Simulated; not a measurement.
## Charge state +1 of Sr_Al in AlN (P6_3mc)

How does the lattice of AlN (P6_3mc) respond to Sr_Al at charge +1, and which states lie at the filling edge? The model is a cell of 72 host atoms with 1 Al taken out and 1 Sr put in.

Main program and level: unnamed code; plane-wave PAW DFT, r2SCAN; relaxation and single points of a defect supercell at fixed charge in a uniform background.

## Step 1: Set-up

The cell holds 72 atoms: 35 Al, 36 N and 1 Sr. Cell: a = 9.320 Å, b = 9.320 Å, c = 9.956 Å, α = 90.0°, β = 90.0°, γ = 120.0°. It derives from AlN (space group P6_3mc). Nearest the centre at fractional (0.444, 0.556, 0.500): Sr34 at 0.00 Å, N11 at 1.89 Å, N43 at 1.89 Å, N35 at 1.89 Å, N40 at 1.90 Å, Al9 at 3.07 Å, Al13 at 3.07 Å, Al41 at 3.07 Å. The cell carries charge +1.

Structure file:

```xyz
72
Lattice="9.3196 0.0000 0.0000 -4.6598 8.0710 0.0000 0.0000 0.0000 9.9565" Properties=species:S:1:pos:R:3 pbc="T T T"
Al    1.5533    0.8968    2.4852
Al    0.0000    1.7936    4.9743
N     1.5533    0.8968    4.3848
N     0.0000    1.7936    1.8957
Al    1.5533    0.8968    7.4634
Al    0.0000    1.7936    9.9525
N     1.5533    0.8968    9.3631
N     0.0000    1.7936    6.8739
Al    0.0000    3.5871    2.4852
Al   -1.5533    4.4839    4.9743
N     0.0000    3.5871    4.3848
N    -1.5533    4.4839    1.8957
Al    0.0000    3.5871    7.4634
Al   -1.5533    4.4839    9.9525
N     0.0000    3.5871    9.3631
N    -1.5533    4.4839    6.8739
Al   -1.5533    6.2774    2.4852
Al   -3.1065    7.1742    4.9743
N    -1.5533    6.2774    4.3848
N    -3.1065    7.1742    1.8957
Al   -1.5533    6.2774    7.4634
Al   -3.1065    7.1742    9.9525
N    -1.5533    6.2774    9.3631
N    -3.1065    7.1742    6.8739
Al    4.6598    0.8968    2.4852
Al    3.1065    1.7936    4.9743
N     4.6598    0.8968    4.3848
N     3.1065    1.7936    1.8957
Al    4.6598    0.8968    7.4634
Al    3.1065    1.7936    9.9525
N     4.6598    0.8968    9.3631
N     3.1065    1.7936    6.8739
Al    3.1065    3.5871    2.4852
Sr    1.5533    4.4839    4.9743
N     3.1065    3.5871    4.3848
N     1.5533    4.4839    1.8957
Al    3.1065    3.5871    7.4634
Al    1.5533    4.4839    9.9525
N     3.1065    3.5871    9.3631
N     1.5533    4.4839    6.8739
Al    1.5533    6.2774    2.4852
Al    0.0000    7.1742    4.9743
N     1.5533    6.2774    4.3848
N     0.0000    7.1742    1.8957
Al    1.5533    6.2774    7.4634
Al    0.0000    7.1742    9.9525
N     1.5533    6.2774    9.3631
N     0.0000    7.1742    6.8739
Al    7.7663    0.8968    2.4852
Al    6.2130    1.7936    4.9743
N     7.7663    0.8968    4.3848
N     6.2130    1.7936    1.8957
Al    7.7663    0.8968    7.4634
Al    6.2130    1.7936    9.9525
N     7.7663    0.8968    9.3631
N     6.2130    1.7936    6.8739
Al    6.2130    3.5871    2.4852
Al    4.6598    4.4839    4.9743
N     6.2130    3.5871    4.3848
N     4.6598    4.4839    1.8957
Al    6.2130    3.5871    7.4634
Al    4.6598    4.4839    9.9525
N     6.2130    3.5871    9.3631
N     4.6598    4.4839    6.8739
Al    4.6598    6.2774    2.4852
Al    3.1065    7.1742    4.9743
N     4.6598    6.2774    4.3848
N     3.1065    7.1742    1.8957
Al    4.6598    6.2774    7.4634
Al    3.1065    7.1742    9.9525
N     4.6598    6.2774    9.3631
N     3.1065    7.1742    6.8739
```

Known beforehand: the electronic dielectric constant, (4.49, 4.49, 4.72), and the static one, (8.15, 8.15, 9.65), computed on the host (DFPT, PBEsol, on the r2SCAN cell), and a cell off the functional's own equilibrium shifts the ionic part.

The cell's shortest repeat is 9.3 Å.

Spin is on, and the cell's moment is fixed at 2 μB.

## Step 2: Relaxing the atoms, r2SCAN

Random displacements of about 0.05 Å break the site symmetry at the start, so that the relaxation can reach a distorted minimum if there is one. Forces are taken at one point at (¼, ¼, ¼). The cell holds 1 electron fewer than the neutral one, with a uniform background that keeps it neutral on the whole. The moment is locked at 2 μB to get this spin state; other moments, where tried, are runs of their own.

File qp1_M2.relax/input.yaml:

```yaml
crystal:
  lattice:
    - [9.31956554, 9.0e-08, 0.0]
    - [-4.65978284, 8.07098046, 0.0]
    - [0.0, 0.0, 9.95647772]
  atoms:
    - { symbol: Al, position: [0.22222222, 0.11111111, 0.24960167] }
    - { symbol: Al, position: [0.11111111, 0.22222222, 0.49960167] }
    - { symbol: "N", position: [0.22222222, 0.11111111, 0.44039833] }
    - { symbol: "N", position: [0.11111111, 0.22222222, 0.19039833] }
    - { symbol: Al, position: [0.22222222, 0.11111111, 0.74960167] }
    - { symbol: Al, position: [0.11111111, 0.22222222, 0.99960167] }
    - { symbol: "N", position: [0.22222222, 0.11111111, 0.94039833] }
    - { symbol: "N", position: [0.11111111, 0.22222222, 0.69039833] }
    - { symbol: Al, position: [0.22222222, 0.44444444, 0.24960167] }
    - { symbol: Al, position: [0.11111111, 0.55555556, 0.49960167] }
    - { symbol: "N", position: [0.22222222, 0.44444444, 0.44039833] }
    - { symbol: "N", position: [0.11111111, 0.55555556, 0.19039833] }
    - { symbol: Al, position: [0.22222222, 0.44444444, 0.74960167] }
    - { symbol: Al, position: [0.11111111, 0.55555556, 0.99960167] }
    - { symbol: "N", position: [0.22222222, 0.44444444, 0.94039833] }
    - { symbol: "N", position: [0.11111111, 0.55555556, 0.69039833] }
    - { symbol: Al, position: [0.22222222, 0.77777778, 0.24960167] }
    - { symbol: Al, position: [0.11111111, 0.88888889, 0.49960167] }
    - { symbol: "N", position: [0.22222222, 0.77777778, 0.44039833] }
    - { symbol: "N", position: [0.11111111, 0.88888889, 0.19039833] }
    - { symbol: Al, position: [0.22222222, 0.77777778, 0.74960167] }
    - { symbol: Al, position: [0.11111111, 0.88888889, 0.99960167] }
    - { symbol: "N", position: [0.22222222, 0.77777778, 0.94039833] }
    - { symbol: "N", position: [0.11111111, 0.88888889, 0.69039833] }
    - { symbol: Al, position: [0.55555556, 0.11111111, 0.24960167] }
    - { symbol: Al, position: [0.44444444, 0.22222222, 0.49960167] }
    - { symbol: "N", position: [0.55555556, 0.11111111, 0.44039833] }
    - { symbol: "N", position: [0.44444444, 0.22222222, 0.19039833] }
    - { symbol: Al, position: [0.55555556, 0.11111111, 0.74960167] }
    - { symbol: Al, position: [0.44444444, 0.22222222, 0.99960167] }
    - { symbol: "N", position: [0.55555556, 0.11111111, 0.94039833] }
    - { symbol: "N", position: [0.44444444, 0.22222222, 0.69039833] }
    - { symbol: Al, position: [0.55555556, 0.44444444, 0.24960167] }
    - { symbol: Sr, position: [0.44444444, 0.55555556, 0.49960167] }
    - { symbol: "N", position: [0.55555556, 0.44444444, 0.44039833] }
    - { symbol: "N", position: [0.44444444, 0.55555556, 0.19039833] }
    - { symbol: Al, position: [0.55555556, 0.44444444, 0.74960167] }
    - { symbol: Al, position: [0.44444444, 0.55555556, 0.99960167] }
    - { symbol: "N", position: [0.55555556, 0.44444444, 0.94039833] }
    - { symbol: "N", position: [0.44444444, 0.55555556, 0.69039833] }
    - { symbol: Al, position: [0.55555556, 0.77777778, 0.24960167] }
    - { symbol: Al, position: [0.44444444, 0.88888889, 0.49960167] }
    - { symbol: "N", position: [0.55555556, 0.77777778, 0.44039833] }
    - { symbol: "N", position: [0.44444444, 0.88888889, 0.19039833] }
    - { symbol: Al, position: [0.55555556, 0.77777778, 0.74960167] }
    - { symbol: Al, position: [0.44444444, 0.88888889, 0.99960167] }
    - { symbol: "N", position: [0.55555556, 0.77777778, 0.94039833] }
    - { symbol: "N", position: [0.44444444, 0.88888889, 0.69039833] }
    - { symbol: Al, position: [0.88888889, 0.11111111, 0.24960167] }
    - { symbol: Al, position: [0.77777778, 0.22222222, 0.49960167] }
    - { symbol: "N", position: [0.88888889, 0.11111111, 0.44039833] }
    - { symbol: "N", position: [0.77777778, 0.22222222, 0.19039833] }
    - { symbol: Al, position: [0.88888889, 0.11111111, 0.74960167] }
    - { symbol: Al, position: [0.77777778, 0.22222222, 0.99960167] }
    - { symbol: "N", position: [0.88888889, 0.11111111, 0.94039833] }
    - { symbol: "N", position: [0.77777778, 0.22222222, 0.69039833] }
    - { symbol: Al, position: [0.88888889, 0.44444444, 0.24960167] }
    - { symbol: Al, position: [0.77777778, 0.55555556, 0.49960167] }
    - { symbol: "N", position: [0.88888889, 0.44444444, 0.44039833] }
    - { symbol: "N", position: [0.77777778, 0.55555556, 0.19039833] }
    - { symbol: Al, position: [0.88888889, 0.44444444, 0.74960167] }
    - { symbol: Al, position: [0.77777778, 0.55555556, 0.99960167] }
    - { symbol: "N", position: [0.88888889, 0.44444444, 0.94039833] }
    - { symbol: "N", position: [0.77777778, 0.55555556, 0.69039833] }
    - { symbol: Al, position: [0.88888889, 0.77777778, 0.24960167] }
    - { symbol: Al, position: [0.77777778, 0.88888889, 0.49960167] }
    - { symbol: "N", position: [0.88888889, 0.77777778, 0.44039833] }
    - { symbol: "N", position: [0.77777778, 0.88888889, 0.19039833] }
    - { symbol: Al, position: [0.88888889, 0.77777778, 0.74960167] }
    - { symbol: Al, position: [0.77777778, 0.88888889, 0.99960167] }
    - { symbol: "N", position: [0.88888889, 0.77777778, 0.94039833] }
    - { symbol: "N", position: [0.77777778, 0.88888889, 0.69039833] }
  host:
    repeats: [3, 3, 2]
    atoms:
      - { symbol: Al, position: [0.66666667, 0.33333333, 0.49920333] }
      - { symbol: Al, position: [0.33333333, 0.66666667, 0.99920333] }
      - { symbol: "N", position: [0.66666667, 0.33333333, 0.88079667] }
      - { symbol: "N", position: [0.33333333, 0.66666667, 0.38079667] }
total_charge: 1
basis:
  ecutwfc: 500
  xc_grid: 2
hamiltonian:
  xc: r2scan
  pseudopotentials: { kind: paw, paw: { folder: soft_1 } }
kpoints:
  mp_grid: { grid: [1, 1, 1], shift: [0.25, 0.25, 0.25] }
magnetization:
  spin_polarized: true
  initial_magnetization: 2
  spin_locking: { lock_magnetization: hard }
scf:
  occupations: { method: fixed }
  max_iter: 100
output:
  forces: true
  charged_corrections:
    epsilon: [4.49, 4.49, 4.72]
    static_epsilon: [8.15, 8.15, 9.65]
    defect_position: [0.444444, 0.555556, 0.499602]
relax:
  f_tol: 0.02
  max_steps: 80
  random_displacement: { amplitude: 0.05, seed: 182 }
checkpoint:
  write: "../qp1_M2.relax.run"
  compress: false
  write_wavefunctions: true
  write_every: 100000
```

Started as:

```console
> dft run input.yaml --threads 4 --pin off --max-ram 7536MiB --backend cpu --events-out ev --progress --plain --runs-dir out
```

Numbers of over 12 decimals in the logs are rounded to 6 here.

The program printed:

```text
[... repeated set-up lines and file paths are left out, and long positions are rounded to six places ...]
Warning: This run holds its total moment fixed (magnetization.spin_locking.lock_magnetization: hard) and mixes its density by anderson or broyden (scf.mixing.algorithm, typed or taken by auto). [...]
Engine: dft, aarch64-unknown-linux-gnu
Pseudopotentials: kind: paw
Pseudopotential: Al, paw, valence charge 3, recommended cutoff 500 eV (meta_gga), soft_1/Al.paw
Pseudopotential: N, paw, valence charge 5, recommended cutoff 500 eV (meta_gga), soft_1/N.paw
Pseudopotential: Sr, paw, valence charge 10, recommended cutoff 500 eV (meta_gga), soft_1/Sr.paw
Functional definition: r2SCAN
  parameter k0 = 0.174
  parameter k1 = 0.065
  parameter a1 = 4.9479
  exchange = r2scan_x(k0 = k0, k1 = k1, a1 = a1)
  correlation = r2scan_c
Crystal: 72 atoms, lattice volume = 748.907 Å³
Basis set: ecut = 500 eV, 18913 PW (Γ), exchange–correlation on 144×144×150 points (8 copies of the dense FFT grid, shifted against one another)
Bands: 220, of which v1, the nominal top of the filled ones, is band 147 counted from 1 (146 counted from 0)
Symmetry: 1 space group operations
k-points: 1
Non-local potential: Al, projectors of the file, l = 0: 2, l = 1: 2, l = 2: 1
Non-local potential: N, projectors of the file, l = 0: 2, l = 1: 2, l = 2: 1
Non-local potential: Sr, projectors of the file, l = 0: 3, l = 1: 2, l = 2: 2
PAW form: soft (Blöchl's): semilocal exchange-correlation on the pseudo side does not see the compensation charge
PAW frozen core: Al, regenerated for the run's functional (the file was generated under x = pbe(κ = 0.804, μ = 0.219515), c = pbe(β = 0.066725))
PAW frozen core: N, regenerated for the run's functional (the file was generated under x = pbe(κ = 0.804, μ = 0.219515), c = pbe(β = 0.066725))
PAW frozen core: Sr, regenerated for the run's functional (the file was generated under x = pbe(κ = 0.804, μ = 0.219515), c = pbe(β = 0.066725))
PAW one-centre angular grid: Al, 302 points (default); XC on 160 Gauss nodes
PAW one-centre angular grid: N, 302 points (default); XC on 160 Gauss nodes
PAW one-centre angular grid: Sr, 302 points (default); XC on 160 Gauss nodes
Initial density: superposition of atomic densities (chi_scale 0.1, normalization cell, long waves kept (reshape's long-wave potential 0.29 eV rms))
Starting moments: Σ|m| = 2 μB on 72 of 72 sites
Initial wavefunctions: pseudopotential atomic-orbital guess
Functional: x = r2scan, c = r2scan; τ floored in thin density (d = 2e-4 eV/Å³)
SCF iter   1: F=—  HF=-36479.983090 eV  |F-HF|=—  |Δ(HF+E_count)|=         —  Δρ=7.03e-2 (↑7.03e-2 ↓6.85e-2)  dr2=2.01e2  dr2_τ=5.14e0  dr2_m=1.39e-1  M=2.000 μB ∫|m|=2.007 μB  β_m=1.20  ethr=3.10e-3  ⟨swp⟩=7.0  Hψ=1752  notcnv=0  defer=140
preconditioner: auto → Resta (q_TF=auto, 2.335 Å⁻¹)  ε∞=3.3  [insulator: Δε(μ)=0.036 eV  Ē_g=15.279 eV  n_scr=156 (ndim 8)  ℏωp=23.2 eV  f_vac=0.000  ε∞_Penn≈3.3]
spin=Collinear: Resta preconditioning applied to the charge; magnetization (m = ρ↑ − ρ↓) channel mixes plain (no charge-response kernel on spin).
SCF iter   2: F=—  HF=-36439.450981 eV  |F-HF|=—  |Δ(HF+E_count)|=    4.05e1  Δρ=3.66e-2 (↑3.66e-2 ↓3.59e-2)  dr2=5.83e1  dr2_τ=3.99e-1  dr2_m=5.58e-2  M=2.000 μB ∫|m|=2.288 μB  β_m=1.20  ethr=3.10e-3  ⟨swp⟩=3.5  Hψ=774  notcnv=0  defer=142  κ⁻¹=1.0e0(r=1)
SCF iter   3: F=—  HF=-36433.645058 eV  |F-HF|=—  |Δ(HF+E_count)|=    5.81e0  Δρ=2.33e-2 (↑1.81e-2 ↓2.33e-2)  dr2=8.73e0  dr2_τ=1.37e-1  dr2_m=3.55e-1  M=2.000 μB ∫|m|=2.565 μB  β_m=1.20  ethr=3.10e-3  ⟨swp⟩=3.0  Hψ=769  notcnv=0  defer=141  κ⁻¹=9.2e-2(r=2)
SCF iter   4: F=—  HF=-36434.008435 eV  |F-HF|=—  |Δ(HF+E_count)|=   3.63e-1  Δρ=1.51e-2 (↑1.43e-2 ↓1.51e-2)  dr2=4.39e0  dr2_τ=4.43e-2  dr2_m=1.37e-2  M=2.000 μB ∫|m|=2.314 μB  β_m=1.20  ethr=2.97e-3  ⟨swp⟩=2.0  Hψ=718  notcnv=0  defer=138  κ⁻¹=1.2e-2(r=3)
SCF iter   5: F=—  HF=-36434.185550 eV  |F-HF|=—  |Δ(HF+E_count)|=   1.77e-1  Δρ=6.91e-3 (↑6.62e-3 ↓6.91e-3)  dr2=7.28e-1  dr2_τ=1.53e-2  dr2_m=1.87e-2  M=2.000 μB ∫|m|=2.262 μB  β_m=1.20  ethr=1.49e-3  ⟨swp⟩=2.0  Hψ=679  notcnv=0  defer=140  κ⁻¹=2.5e-3(r=4)
SCF iter   6: F=—  HF=-36434.289100 eV  |F-HF|=—  |Δ(HF+E_count)|=   1.04e-1  Δρ=4.14e-3 (↑3.28e-3 ↓4.14e-3)  dr2=2.81e-1  dr2_τ=3.49e-3  dr2_m=8.31e-3  M=2.000 μB ∫|m|=2.224 μB  β_m=1.20  ethr=2.47e-4  ⟨swp⟩=2.0  Hψ=678  notcnv=0  defer=142  κ⁻¹=9.8e-4(r=5)
SCF iter   7: F=—  HF=-36434.293472 eV  |F-HF|=—  |Δ(HF+E_count)|=   4.37e-3  Δρ=1.54e-3 (↑1.46e-3 ↓1.54e-3)  dr2=2.85e-2  dr2_τ=1.69e-3  dr2_m=5.48e-3  M=2.000 μB ∫|m|=2.214 μB  β_m=1.20  ethr=9.56e-5  ⟨swp⟩=3.0  Hψ=605  notcnv=0  defer=142  κ⁻¹=5.8e-4(r=6)
SCF iter   8: F=—  HF=-36434.309808 eV  |F-HF|=—  |Δ(HF+E_count)|=   1.63e-2  Δρ=1.59e-3 (↑7.24e-4 ↓1.59e-3)  dr2=3.22e-2  dr2_τ=7.56e-4  dr2_m=4.32e-3  M=2.000 μB ∫|m|=2.214 μB  β_m=1.20  ethr=9.70e-6  ⟨swp⟩=2.5  Hψ=676  notcnv=0  defer=142  κ⁻¹=7.1e-5(r=7)
SCF iter   9: F=—  HF=-36434.310627 eV  |F-HF|=—  |Δ(HF+E_count)|=   8.18e-4  Δρ=5.70e-4 (↑4.57e-4 ↓5.70e-4)  dr2=5.11e-3  dr2_τ=9.71e-5  dr2_m=2.90e-4  M=2.000 μB ∫|m|=2.213 μB  β_m=1.20  ethr=9.70e-6  ⟨swp⟩=3.0  Hψ=605  notcnv=0  defer=142  κ⁻¹=2.8e-5(r=8)
[...]
relax step  13: F+E_penalty+E_count = -36442.56668285 eV  Δ(F+E_penalty+E_count) = -2.831e-4 eV  max|allowed force component| = 1.138e-2 eV/Å  Δτ_max = 0.0076 Å  (11 SCF iters, accepted)
NSCF: frozen V_eff on 1 k-points
the band table was solved once a step of the walk had ended and its energy, with any forces and stress, was formed, with the checks that follow a solve (2424 applications of the Hamiltonian). They found nothing against the state; [...]
iter 1 solved again at ethr=4.19e-12 eV; its pass at ethr=3.10e-3 eV (dr2=1.23e-8 eV) is discarded
SCF iter   1: F=—  HF=-36442.566683 eV  |F-HF|=—  |Δ(HF+E_count)|=         —  Δρ=1.01e-6 (↑6.10e-7 ↓1.01e-6)  dr2=1.23e-8  dr2_τ=2.88e-10  dr2_m=1.24e-9  M=2.000 μB ∫|m|=2.239 μB  β_m=1.20  ethr=4.19e-12  ⟨swp⟩=1.5  Hψ=1221  notcnv=0
SCF iter   2: F=-36442.566683 eV  HF=-36442.566683 eV  |F-HF|=3.66e-9  |Δ(HF+E_count)|=   3.11e-9  Δρ=7.87e-7 (↑4.94e-7 ↓7.87e-7)  dr2=1.12e-8  dr2_τ=7.62e-11  dr2_m=3.37e-10  M=2.000 μB ∫|m|=2.239 μB  ethr=4.19e-12  ⟨swp⟩=3.0  Hψ=887  notcnv=0
SCF 14 converged in 2 iterations: F = -36442.566683 eV  dr2 = 1.12e-8
NSCF: frozen V_eff on 1 k-points
the band table was solved once a step of the walk had ended and its energy, with any forces and stress, was formed, with the checks that follow a solve (1608 applications of the Hamiltonian). They found nothing against the state; [...]
SCF converged after 2 iterations
Stability not checked: this state was not tested for a lower state beside it, because the mixer in use, unlike msr1, does not test its closes by its own steps (another_mixer; see scf.mixing.algorithm and scf.lower_state_search)
Magnetization: 2.0000 μB (148.0000 up, 146.0000 down)
Absolute magnetization: 2.2421 μB (∫|ρ↑−ρ↓|, with the PAW one-centre terms)
Spin contamination: 0.0135 ħ² per cell (⟨S²⟩ above its minimum at these occupations)
Per-site moments (μB) at R_I (Å): [(1.3648645954899774e-5, 0.773037), (-0.000268151, 0.765975), (0.00576899, 0.773067), [... 69 left out ...]
Free energy (F): -36442.566683 eV
Harris-Foulkes:  -36442.566683 eV  (|F-HF|=3.66e-9)
Internal energy: -36442.566683 eV  (E = F + TS)
E sigma→0 (E₀):  -36442.566683 eV
Fermi energy:    7.493995 (↑ 7.442117, ↓ 7.493995) eV
--- Per-component energies (eV) ---
  E_band       = 375.377106
  E_kinetic    = 5896.160684
  E_local      = -8120.767487  (includes V_loc(G=0)·N_el)
  E_nonlocal   = 1799.161684
  E_hartree    = 2936.422848
  E_xc         = -3593.201330
  E_vxc        = -4377.699000  (∫ρ·V_xc dr)
  E_paw        = -24017.867130  (= ΣΔE_a)
  E_vpaw       = -927.770074  (= ΣTr[D̂ρ^β])
  E_aug_tail   = 0.000333  (compensation charges beyond the density's cutoff)
  E_vtau       = 233.445189  (kinetic-family band-sum trace: ∫τ·v_τ [+ j·A + Jᵃ·Aᵃ] dr)
  E_ewald      = -11339.162132
  E_core_change = -3.314153  (= ΣΔE_core)
  E_smearing   = -0.000000  (= −TS)
  E_closure    = -0.000000  (closes the sum)
  E_deformation_potential = 17.629456  (in the stress; not in F)
  Σ components = -36442.566683   (vs F -36442.566683, Δ=0.00e0)
--- Forces (eV/Å), atoms counted from 1 ---
  atom   1  Al     0.00186562    -0.00186308     0.00161841
  atom   2  Al    -0.00395733     0.00226565     0.00230970
  [... 6 atoms left out ...]
  atom   9  Al     0.00010074     0.00144608    -0.00102218
  [... 1 atom left out ...]
  atom  11  N      0.00599896    -0.00341177     0.00567823
  [... 1 atom left out ...]
  atom  13  Al     0.00237737    -0.00107674    -0.00321773
  [... 20 atoms left out ...]
  atom  34  Sr    -0.00146889     0.00145266     0.00828366
  atom  35  N     -0.00538702    -0.00099804    -0.00186790
  [... 1 atom left out ...]
  atom  37  Al     0.00135994    -0.00110998    -0.00225762
  [... 2 atoms left out ...]
  atom  40  N     -0.00358949     0.00295924    -0.00477522
  atom  41  Al    -0.00088731    -0.00140422    -0.00438143
  [... 1 atom left out ...]
  atom  43  N      0.00410656     0.00259373     0.00286954
  [... 1 atom left out ...]
  atom  45  Al     0.00026132    -0.00234336    -0.00055574
  [... 27 atoms left out ...]
  max |Σ_I F_I| component: 2.07e-2 eV/Å
--- Charged-cell corrections in eV (Makov–Payne, q = +1.000 e, ε = [8.150, 8.150, 9.650]) ---
  F (periodic)     = -36442.566683  (uncorrected; the corrections below are reported, never added to it)
  E_corr1          = +0.262777  (monopole, q²α_M/2ε̄L, of the cell on which ε is isotropic)
  F Makov-Payne    = -36442.303905  (F + E_corr1; no measured alignment; for a localised charge, not one spread in a band: unchecked)
  no potential alignment in this run, which stands beside a crystal: run the host's input off dft write-host-input, and read the two finished runs by dft place-levels (neither reads a slab, a wire or a sheet, whose cell leaves a vacuum)
--- Band table (eV) ---
  k-point 0 ↑: bands = ["-26.3022", "-9.4462", "-9.1670", "-8.7871", [... 212 left out ...] "18.1502", "18.2214", "18.2819", "18.4627"]
  k-point 0 ↓: bands = ["-26.2060", "-8.9834", "-8.8487", "-8.6548", [... 212 left out ...] "18.1725", "18.2538", "18.3188", "18.4889"]
--- Relaxed structure (13 steps of the walk, 13 accepted, 0 SCFs on fresh bases) ---
  F+E_penalty+E_count = -36442.56668285 eV   max|allowed force component| = 1.138e-2 eV/Å
  atoms:
    - { symbol: Al, position: [0.221837, 0.110471, 0.248555] }
    - { symbol: Al, position: [0.103668, 0.212369, 0.502419] }
    [... 6 atoms left out ...]
    - { symbol: Al, position: [0.212757, 0.439810, 0.235304] }
    [... 1 atom left out ...]
    - { symbol: N, position: [0.169873, 0.419061, 0.424065] }
    [... 1 atom left out ...]
    - { symbol: Al, position: [0.219745, 0.442801, 0.760582] }
    [... 20 atoms left out ...]
    - { symbol: Sr, position: [0.440409, 0.558925, 0.493276] }
    - { symbol: N, position: [0.575474, 0.423924, 0.427872] }
    [... 1 atom left out ...]
    - { symbol: Al, position: [0.556490, 0.442738, 0.759141] }
    [... 2 atoms left out ...]
    - { symbol: N, position: [0.444266, 0.554857, 0.726670] }
    - { symbol: Al, position: [0.559380, 0.786408, 0.235308] }
    [... 1 atom left out ...]
    - { symbol: N, position: [0.580226, 0.829275, 0.424056] }
    [... 1 atom left out ...]
    - { symbol: Al, position: [0.556424, 0.779445, 0.760488] }
    [... 27 atoms left out ...]
```

Run time: 8.2 min. Hardware: 4 threads of Arm Neoverse V1, shared host; peak memory 2.7 GiB.

(Continued in part 2 of 2.)

[Logs are printed without paths, hosts, clocks, repeated set-up lines and the standing remarks that a program may print on its own settings, such as how far it seeks lower states.]

[Hosts, paths, dates, database ids (printed as entryN), source tags and the programs' standing remarks are cut or masked in the printed files.]

[A defect's name tells the site on which it was built; relaxed atoms can leave that site.]

[For some hosts the program warned that the k-mesh of the response run may be too coarse for force constants and the static dielectric constant; such warnings are not shown here.]
